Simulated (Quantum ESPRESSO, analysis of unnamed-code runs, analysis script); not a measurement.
Entries from a set of simulations; values are calculated unless marked as measured.

**Where Ti_Al puts its levels in Al2O3 (R-3c) (Quantum ESPRESSO)**

The cell holds 80 atoms: 31 Al, 1 Ti and 48 O. Its edges and angles: a = 10.292 Å, b = 10.292 Å, c = 10.292 Å, α = 55.4°, β = 55.4°, γ = 55.4°. It derives from Al2O3 (space group R-3c). Nearest the centre at fractional (0.426, 0.426, 0.426): Ti2 at 0.04 Å, O49 at 1.97 Å, O20 at 1.97 Å, O26 at 1.97 Å, O18 at 2.04 Å, O47 at 2.04 Å, O25 at 2.04 Å, Al1 at 2.68 Å.

- method: Quantum ESPRESSO plane-wave DFT, PBEsol, GBRV 1.5 PBEsol potentials; relaxation of all atoms of a defect supercell (and 2 further levels or steps)
- program: Quantum ESPRESSO 7.5 and analysis script
- settings of one run: k points one point (1/4, 1/4, 1/4), cutoff 544.228 eV, 201 bands, valence Ti: 12.0, Al: 3.0, O: 6.0 e, potential kinds Ti: us, Al: us, O: us, pp set GBRV 1.5 PBEsol, ecut scale 0.9, cell from relaxed with Quantum ESPRESSO at this level in an earlier run
- cost: 2 runs, 19 min in all on 4 MPI ranks of Arm Neoverse V2, shared host (the runs of this entry)
- notes: The program’s warnings: negative rho and the system is metallic, specify occupations. What this leaves open: one k-point off the zone centre stands for the whole zone; PBEsol makes the gap too small and tends to spread out bound carriers.
- gap of the host: 5.99 eV
- level (plus 1/0): 3.67 eV above the valence top
- formation energy at charge plus 1, Fermi level at the valence top, the exchanged atoms from their elements: -2.17 eV
- formation energy at charge 0, Fermi level at the valence top, the exchanged atoms from their elements: 1.51 eV

With Quantum ESPRESSO, Ti_Al has (+1/0) at 3.67 eV above the valence top, in a gap of 5.99 eV (charges 0 to +1 were run). The largest correction, 0.346 eV at charge +1, is 0.227 eV from the point charge and 0.119 eV from the shift.

[Hosts, paths, dates, database ids (printed as entryN), source tags and the programs' standing remarks are cut or masked in the printed files.]
